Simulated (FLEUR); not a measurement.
# How the ratio c/a moves the moments of MnPt, part 2 of 2

How does the ratio c/a change the magnetic state of MnPt?

FLEUR MaX-R8.1; PBE; all-electron FLAPW, Dirac cores, scalar-relativistic bands.

So far, largest spin moment in the muffin-tin sphere (μB): step 2 (factor 1, start ferro +) 3.82; step 3 (factor 1, start antiferro q=(1/2,1/2,0) +-) 3.77.

## 4. Factor 1.1, start ferro +

The farthest finished point is shown in full.

The k list default-1 (kpts.xml, not shown) is a Γ-centred 10×10×10 mesh.

Input file inp.xml:

```
<?xml version="1.0" encoding="UTF-8" standalone="no"?>
<fleurInput fleurInputVersion="0.39">
   <comment>
      MnPt
   </comment>
   <calculationSetup>
      <cutoffs Kmax="3.6" Gmax="10.8" GmaxXC="10.8" numbands="0"/>
      <scfLoop itmax="110" minDistance="0.00002" maxIterBroyd="15" imix="Anderson" alpha="0.05" precondParam="0.0" spinf="2.0" sdNocoIR="T"/>
      <coreElectrons ctail="T" frcor="F" kcrel="0" coretail_lmax="0"/>
      <xcFunctional name="pbe" relativisticCorrections="F"/>
      <magnetism jspins="2"/>
      <soc l_soc="F" theta="0.0" phi="0.0" spav="F"/>
      <expertModes spex="0" secvar="F"/>
      <geometryOptimization l_f="F" forcealpha="1.0" forcemix="BFGS" epsdisp="0.00001" epsforce="0.00001"/>
      <ldaU l_linMix="F" mixParam="0.05" spinf="1.0"/>
   </calculationSetup>
   <cell>
      <bzIntegration valenceElectrons="31.0" mode="hist" fermiSmearingEnergy="0.00183747">
         <kPointListSelection listName="default-1"/>
         <xi:include xmlns:xi="http://www.w3.org/2001/XInclude" href="kpts.xml"> </xi:include>
      </bzIntegration>
      <xi:include xmlns:xi="http://www.w3.org/2001/XInclude" href="sym.xml"> </xi:include>
      <bulkLattice scale="1.0">
         <bravaisMatrix>
            <row-1>    5.0990463534111088     0.0000000000000000     0.0000000000000000</row-1>
            <row-2>    0.0000000000000000     5.0990463534111088     0.0000000000000000</row-2>
            <row-3>    0.0000000000000000     0.0000000000000000     7.6080373776395991</row-3>
         </bravaisMatrix>
      </bulkLattice>
   </cell>
   <atomSpecies>
      <species name="Manganese 3.500" element="Mn" atomicNumber="25">
         <mtSphere radius="2.47" gridPoints="817" logIncrement="0.015"/>
         <atomicCutoffs lmax="10" lnonsphr="8"/>
         <electronConfig flipSpins="F">
            <coreConfig>(1s1/2) (2s1/2) (2p1/2) (2p3/2)</coreConfig>
            <valenceConfig>(3s1/2) (3p1/2) (3p3/2) (4s1/2) (3d3/2) (3d5/2)</valenceConfig>
            <stateOccupation state="(3d3/2)" spinUp="1.25" spinDown="0.75"/>
            <stateOccupation state="(3d5/2)" spinUp="3.0" spinDown="0.0"/>
         </electronConfig>
         <energyParameters s="4" p="4" d="3" f="4"/>
         <lo type="SCLO" l="0" n="3" eDeriv="0"/>
         <lo type="SCLO" l="1" n="3" eDeriv="0"/>
      </species>
      <species name="Platinum (Pt)" element="Pt" atomicNumber="78">
         <mtSphere radius="2.47" gridPoints="817" logIncrement="0.016"/>
         <atomicCutoffs lmax="10" lnonsphr="8"/>
         <electronConfig flipSpins="F">
            <coreConfig>(1s1/2) (2s1/2) (2p1/2) (2p3/2) (3s1/2) (3p1/2) (3p3/2) (4s1/2) (3d3/2) (3d5/2) (4p1/2) (4p3/2) (5s1/2) (4d3/2) (4d5/2) (4f5/2) (4f7/2)</coreConfig>
            <valenceConfig>(5p1/2) (5p3/2) (6s1/2) (5d3/2) (5d5/2)</valenceConfig>
            <stateOccupation state="(6s1/2)" spinUp="0.500000" spinDown="0.500000"/>
            <stateOccupation state="(5d3/2)" spinUp="1.800000" spinDown="1.800000"/>
            <stateOccupation state="(5d5/2)" spinUp="2.700000" spinDown="2.700000"/>
         </electronConfig>
         <energyParameters s="6" p="6" d="5" f="5"/>
         <lo type="SCLO" l="1" n="5" eDeriv="0"/>
      </species>
   </atomSpecies>
   <atomGroups>
      <atomGroup species="Manganese 3.500">
         <relPos label="                   1">.0000000000 .0000000000 .0000000000</relPos>
         <force calculate="T" relaxXYZ="TTT"/>
      </atomGroup>
      <atomGroup species="Platinum (Pt)">
         <relPos label="                   2">1.000/2.000 1.000/2.000 1.000/2.000</relPos>
         <force calculate="T" relaxXYZ="TTT"/>
      </atomGroup>
   </atomGroups>
   <output dos="F" band="F" slice="F">
      <bandDOS minEnergy="-.5*Htr" maxEnergy="0.5*Htr" sigma="0.015" storeEVData="T"/>
      <plotting iplot="0" polar="F">
         <plot TwoD="T" vec1="  1.0  0.0  0.0" vec2="  0.0  1.0  0.0" vec3="  0.0  0.0  1.0" zero="  0.0  0.0  0.0" file="plot"/>
      </plotting>
      <moessbauerParams electricFieldGradient="F" isomerShift="F" coreHyperfine="F" valenceHyperfine="F"/>
   </output>
</fleurInput>
```

Input file crystal.txt:

```
MnPt
&input film=F cartesian=F /
2.69829912760  0.00000000000  0.00000000000
0.00000000000  2.69829912760  0.00000000000
0.00000000000  0.00000000000  4.02600000000
1.8897261246
1.0 1.0 1.0

2
25 0.00000000000  0.00000000000  0.00000000000 : 3.500
78 0.50000000000  0.50000000000  0.50000000000

&kpt div1=10 div2=10 div3=10 gamma=T /
```

Command:

```console
$ OMP_NUM_THREADS=1 inpgen -f crystal.txt > inpgen.log  # inp.xml is then edited as shown
$ OMP_NUM_THREADS=1 mpirun -n 4 fleur_MPI > fleur.log
```

Output:

```text
[banner, memory and clock lines left out]
Welcome to FLEUR        (www.flapw.de)
      MaX-Release 8.1          (www.max-centre.eu)

 ========== k-point set info ==========
 Selected k-point list: default-1
 k-point list type: mesh
 0 x 0 x 0
 Number of k points: 128

 [... set-up left out ...]
 Iteration:     1   Distance:      31.84048070 me/bohr^3
 Iteration:     2   Distance:      15.89731536 me/bohr^3
 Iteration:     3   Distance:      11.28252352 me/bohr^3
 Iteration:     4   Distance:       6.63283815 me/bohr^3
 Iteration:     5   Distance:       5.17971841 me/bohr^3
[...]
<sumOfEigenvalues value="   -11998.9509922869">
               <coreElectrons value="-11981.6803714094"/>
               <valenceElectrons value="-17.2706208775"/>
            </sumOfEigenvalues>
         [... left out ...]
            <freeEnergy value="-19605.3998887515"/>
            <extrapolationTo0K value="-19605.3995893692"/>
         </totalEnergy>
         <densityConvergence units="me/bohr^3">
            <chargeDensity spin="1" distance="0.0000046153"/>
            <chargeDensity spin="2" distance="0.0000037567"/>
            <overallChargeDensity distance="0.0000046618"/>
            <spinDensity distance="0.0000070069"/>
         </densityConvergence>
      </iteration>
```

Run time: 38 s. Hardware: 4 MPI ranks of Arm Neoverse V1, shared host; peak memory 0.24 GiB; 2.5 min of CPU time.

Spin moment in the muffin-tin sphere by atom:

| atom | spin moment in the muffin-tin sphere (μB) |
| --- | --- |
| Mn1 | 3.72 |
| Pt2 | 0.22 |

Read from the output:

```yaml
free_energy: -533490.1089 eV
program_s_band_gap_on_this_mesh_in_a_metal_only_a_level_spacing: 0.001776 eV
magnetization: 3.954 μB
final_state: ferromagnetic
```

After 26 cycles the largest moment stands at 3.72 μB.

## 5. Factor 1.1, start antiferro q=(1/2,1/2,0) +-

The k list default-1 (kpts.xml, not shown) is a Γ-centred 5×10×10 mesh.

Edit inp.xml of step 4 so:

```diff
@@ -17,3 +17,3 @@
    <cell>
-      <bzIntegration valenceElectrons="31.0" mode="hist" fermiSmearingEnergy="0.00183747">
+      <bzIntegration valenceElectrons="62.0" mode="hist" fermiSmearingEnergy="0.00183747">
          <kPointListSelection listName="default-1"/>
@@ -24,4 +24,4 @@
          <bravaisMatrix>
-            <row-1>    5.0990463534111088     0.0000000000000000     0.0000000000000000</row-1>
-            <row-2>    0.0000000000000000     5.0990463534111088     0.0000000000000000</row-2>
+            <row-1>   10.1980927067277314    -0.0000000000377945     0.0000000000000000</row-1>
+            <row-2>    5.0990463533733141     5.0990463533355195     0.0000000000000000</row-2>
             <row-3>    0.0000000000000000     0.0000000000000000     7.6080373776395991</row-3>
@@ -39,2 +39,15 @@
             <stateOccupation state="(3d5/2)" spinUp="3.0" spinDown="0.0"/>
+         </electronConfig>
+         <energyParameters s="4" p="4" d="3" f="4"/>
+         <lo type="SCLO" l="0" n="3" eDeriv="0"/>
+         <lo type="SCLO" l="1" n="3" eDeriv="0"/>
+      </species>
+      <species name="Manganese -3.500" element="Mn" atomicNumber="25">
+         <mtSphere radius="2.47" gridPoints="817" logIncrement="0.015"/>
+         <atomicCutoffs lmax="10" lnonsphr="8"/>
+         <electronConfig flipSpins="F">
+            <coreConfig>(1s1/2) (2s1/2) (2p1/2) (2p3/2)</coreConfig>
+            <valenceConfig>(3s1/2) (3p1/2) (3p3/2) (4s1/2) (3d3/2) (3d5/2)</valenceConfig>
+            <stateOccupation state="(3d3/2)" spinUp="0.75" spinDown="1.25"/>
+            <stateOccupation state="(3d5/2)" spinUp="0.0" spinDown="3.0"/>
          </electronConfig>
@@ -63,4 +76,9 @@
       </atomGroup>
+      <atomGroup species="Manganese -3.500">
+         <relPos label="                   2">1.000/2.000 .0000000000 .0000000000</relPos>
+         <force calculate="T" relaxXYZ="TTT"/>
+      </atomGroup>
       <atomGroup species="Platinum (Pt)">
-         <relPos label="                   2">1.000/2.000 1.000/2.000 1.000/2.000</relPos>
+         <relPos label="                   3">.0000000000 1.000/2.000 1.000/2.000</relPos>
+         <relPos label="                   4">1.000/2.000 1.000/2.000 1.000/2.000</relPos>
          <force calculate="T" relaxXYZ="TTT"/>
```

Input file crystal.txt:

```
MnPt
&input film=F cartesian=F /
5.39659825515  -0.00000000002  0.00000000000
2.69829912758  2.69829912756  0.00000000000
0.00000000000  0.00000000000  4.02600000000
1.8897261246
1.0 1.0 1.0

4
25 0.00000000000  0.00000000000  0.00000000000 : 3.500
25 0.50000000000  0.00000000000  0.00000000000 : -3.500
78 0.00000000000  0.50000000000  0.50000000000
78 0.50000000000  0.50000000000  0.50000000000

&kpt div1=5 div2=10 div3=10 gamma=T /
```

Output:

```text
[banner, memory and clock lines left out]
Welcome to FLEUR        (www.flapw.de)
      MaX-Release 8.1          (www.max-centre.eu)

 ========== k-point set info ==========
 Selected k-point list: default-1
 k-point list type: mesh
 5 x 10 x 10
 Number of k points: 108

 [... set-up left out ...]
 Iteration:     1   Distance:      26.55333532 me/bohr^3
 Iteration:     2   Distance:      14.67401966 me/bohr^3
 Iteration:     3   Distance:      11.50665455 me/bohr^3
 Iteration:     4   Distance:       6.45263216 me/bohr^3
 Iteration:     5   Distance:       5.68585867 me/bohr^3
[...]
<sumOfEigenvalues value="   -23998.2476211178">
               <coreElectrons value="-23963.4190181611"/>
               <valenceElectrons value="-34.8286029568"/>
            </sumOfEigenvalues>
         [... left out ...]
            <freeEnergy value="-39210.8318839843"/>
            <extrapolationTo0K value="-39210.8317138027"/>
         </totalEnergy>
         <densityConvergence units="me/bohr^3">
            <chargeDensity spin="1" distance="0.0000098683"/>
            <chargeDensity spin="2" distance="0.0000088413"/>
            <overallChargeDensity distance="0.0000119688"/>
            <spinDensity distance="0.0000144171"/>
         </densityConvergence>
      </iteration>
```

Elapsed: 2.1 min, on 4 MPI ranks; peak memory 0.4 GiB; 8.4 min of CPU time.

This step gave:

```yaml
free_energy: -1066981.0914 eV
program_s_band_gap_on_this_mesh_in_a_metal_only_a_level_spacing: 2.96e-7 eV
magnetization: 0 μB
final_state: antiferromagnetic
largest_moment: 3.662 μB
```

After 24 cycles the largest moment stands at 3.66 μB.

## 6. Trends

In all 18 runs were made at the factors 0.9, 0.93, 0.96, 0.98, 1, 1.02, 1.04, 1.07 and 1.1, of which 18 converged. The tables hold the factors at which the parallel start converged, and CPU times count converged runs alone. Differences are of free energies.

Final states:

| factor on c at fixed volume | ferro + | antiferro q=(1/2,1/2,0) +- | CPU time (s) |
| --- | --- | --- | --- |
| 0.9 | ferromagnetic | antiferromagnetic | 624 |
| 0.93 | ferromagnetic | antiferromagnetic | 615.9 |
| 0.96 | ferromagnetic | antiferromagnetic | 610.2 |
| 0.98 | ferromagnetic | antiferromagnetic | 606 |
| 1 | ferromagnetic | antiferromagnetic | 607.4 |
| 1.02 | ferromagnetic | antiferromagnetic | 601.1 |
| 1.04 | ferromagnetic | antiferromagnetic | 603.1 |
| 1.07 | ferromagnetic | antiferromagnetic | 659.8 |
| 1.1 | ferromagnetic | antiferromagnetic | 657.9 |

The energy over the lowest point, ferro + by factor on c at fixed volume:

| factor on c at fixed volume | energy over the lowest point, ferro + (meV a primitive cell) |
| --- | --- |
| 0.9000 | 38.5 |
| 0.9300 | 10.5 |
| 0.9600 | 0 |
| 0.9800 | 2.75 |
| 1.0000 | 15.1 |
| 1.0200 | 38.8 |
| 1.0400 | 73.8 |
| 1.0700 | 145 |
| 1.1000 | 237 |

The largest sphere moment by factor on c at fixed volume:

| factor on c at fixed volume | ferro + (μB) | antiferro q=(1/2,1/2,0) +- (μB) |
| --- | --- | --- |
| 0.9000 | 3.89 | 3.83 |
| 0.9300 | 3.88 | 3.82 |
| 0.9600 | 3.86 | 3.80 |
| 0.9800 | 3.83 | 3.78 |
| 1.0000 | 3.82 | 3.76 |
| 1.0200 | 3.80 | 3.75 |
| 1.0400 | 3.79 | 3.73 |
| 1.0700 | 3.76 | 3.70 |
| 1.1000 | 3.72 | 3.66 |

Net moment, ferro + against factor on c at fixed volume:

| factor on c at fixed volume | net moment, ferro + (μB a primitive cell) |
| --- | --- |
| 0.9000 | 4.39 |
| 0.9300 | 4.37 |
| 0.9600 | 4.33 |
| 0.9800 | 4.28 |
| 1.0000 | 4.23 |
| 1.0200 | 4.19 |
| 1.0400 | 4.15 |
| 1.0700 | 4.07 |
| 1.1000 | 3.95 |

The energy less that of the parallel start, antiferro q=(1/2,1/2,0) +- by factor on c at fixed volume:

| factor on c at fixed volume | energy less that of the parallel start, antiferro q=(1/2,1/2,0) +- (meV a seeded atom) |
| --- | --- |
| 0.9000 | -174 |
| 0.9300 | -222 |
| 0.9600 | -274 |
| 0.9800 | -306 |
| 1.0000 | -337 |
| 1.0200 | -365 |
| 1.0400 | -392 |
| 1.0700 | -424 |
| 1.1000 | -437 |

## 7. Results

```yaml
largest_moment_parallel_start: 3.89 μB at 0.9, 3.72 μB at 1.1
net_moment_parallel_start: 4.39 to 3.95 μB a primitive cell
start_antiferro_q_1_over_2_1_over_2_0_less_the_parallel_start: -173.9 meV at 0.9, -436.8 meV at 1.1, a seeded atom
```

What this shows: The largest moment of the parallel start goes from 3.89 μB at 0.9 to 3.72 μB at 1.1. Its energy is least at 0.96 of the points run. The start antiferro q=(1/2,1/2,0) +- lies under the parallel start at every point where both finished. The opposed order is one of several, taken for its small cell; another can lie lower, so the scan does not name the ground state. Atoms were not relaxed at any point.

[Logs and program files are shortened in this print: banners, set-up blocks, solver, clock and traceback lines can be left out without a mark of their own.]

[Logs are printed without paths, hosts, clocks, repeated set-up lines and the standing remarks that a program may print on its own settings, such as how far it seeks lower states.]

[Hosts, paths, dates, database ids (printed as entryN), source tags and the programs' standing remarks are cut or masked in the printed files.]

[Where a cell is said to come from a database of computed structures, the database is the Materials Project.]
